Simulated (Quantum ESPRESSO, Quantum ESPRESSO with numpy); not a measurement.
## BN: gap against V/V0, fitted and tested on a withheld row

System: BN, 1 B and 1 N in the cell, space group Cm. Cell as run: a = 2.505, b = 2.505, c = 3.660 Å, angles 99.8, 100.0, 119.9°, 2 atoms. From the study “BN: band edges against volume”.

Method: DFT PBEsol, scalar-relativistic, plane waves, GBRV ultrasoft pseudopotentials (Quantum ESPRESSO 7.5). Settings shared by all rows: cutoff 45 Ry, 8×8×8 k-mesh. A parabola through the 5 volumes nearest rest with the conduction minimum at Y2 gives dE_g/dlnV = 4.98 eV at V/V0 = 1, and the pressures give a bulk modulus of 15 GPa there, so the gap moves by -339 meV/GPa. Semilocal functionals usually give gaps that are too small, and light masses that are too light along with them.

Computed values, one withheld:

```
V/V0  gap (eV)
0.94    3.2596
0.98    3.4899
   1    3.5932
1.02    3.6893
1.04         ?
1.06    3.8617
```

Choose a law, fit it, and give the withheld gap (V/V0 = 1.04).

**Law.** While the same band edges bound the gap, it moves smoothly with the deformation; a parabola in u = ln(V/1.02) holds the slope and its change. In symbols, E_g = c0 + c1 u + c2 u², with gap in eV.

**Fit.** Least squares on 5 rows gives c0 = 3.68941, c1 = 4.72893 and c2 = -6.5243.

```
V/V0          u  computed      fit  computed − fit
0.94  -0.081678    3.2596  3.25963        -0.00003
0.98  -0.040005    3.4899  3.48979         0.00011
   1  -0.019803    3.5932  3.59321        -0.00001
1.02          0    3.6893  3.68941        -0.00011
1.06   0.038466    3.8617  3.86166         0.00004
```

The slope at u = 0 is 4.73 eV per unit of ln V, the volume deformation potential of the gap.

**Prediction.** At V/V0 = 1.04, u = 0.019418, so the law predicts 3.77878 eV. The computed value is 3.7783 eV, 0.00048 below the prediction (under 0.1 % of it). The row lies between fitted rows, so this is an interpolation. The miss is 6.4 times the rms residual of the fit, 0.00007.

Measured cost of this study's runs, whether or not they are used above (Quantum ESPRESSO's pw.x, PBEsol, BN, 2 atoms, cutoff 45 Ry), all on 4 MPI ranks of Arm Neoverse V2, shared host:

| run | k-mesh | dense mesh | runs | wall time |
| --- | --- | --- | --- | --- |
| SCF | 8×8×8 | – | 2 | 3.8 to 5.1 s each |
| cell relaxation | 8×8×8 | – | 7 | 16 to 41 s each |
| states at fixed density | 6×6×6 | 6×6×6 | 6 | 2.5 s each |
| bands at fixed density | – | – | 22 | 1.1 to 4.2 s each |

Each time is that of one step. Some steps read the files of earlier runs, which need not all be listed here.

[Launcher and loader lines and one remark on files are left out of these logs.]

[Logs are printed without paths, hosts, clocks, repeated set-up lines and the standing remarks that a program may print on its own settings, such as how far it seeks lower states.]

[Hosts, paths, dates, database ids (printed as entryN), source tags and the programs' standing remarks are cut or masked in the printed files.]
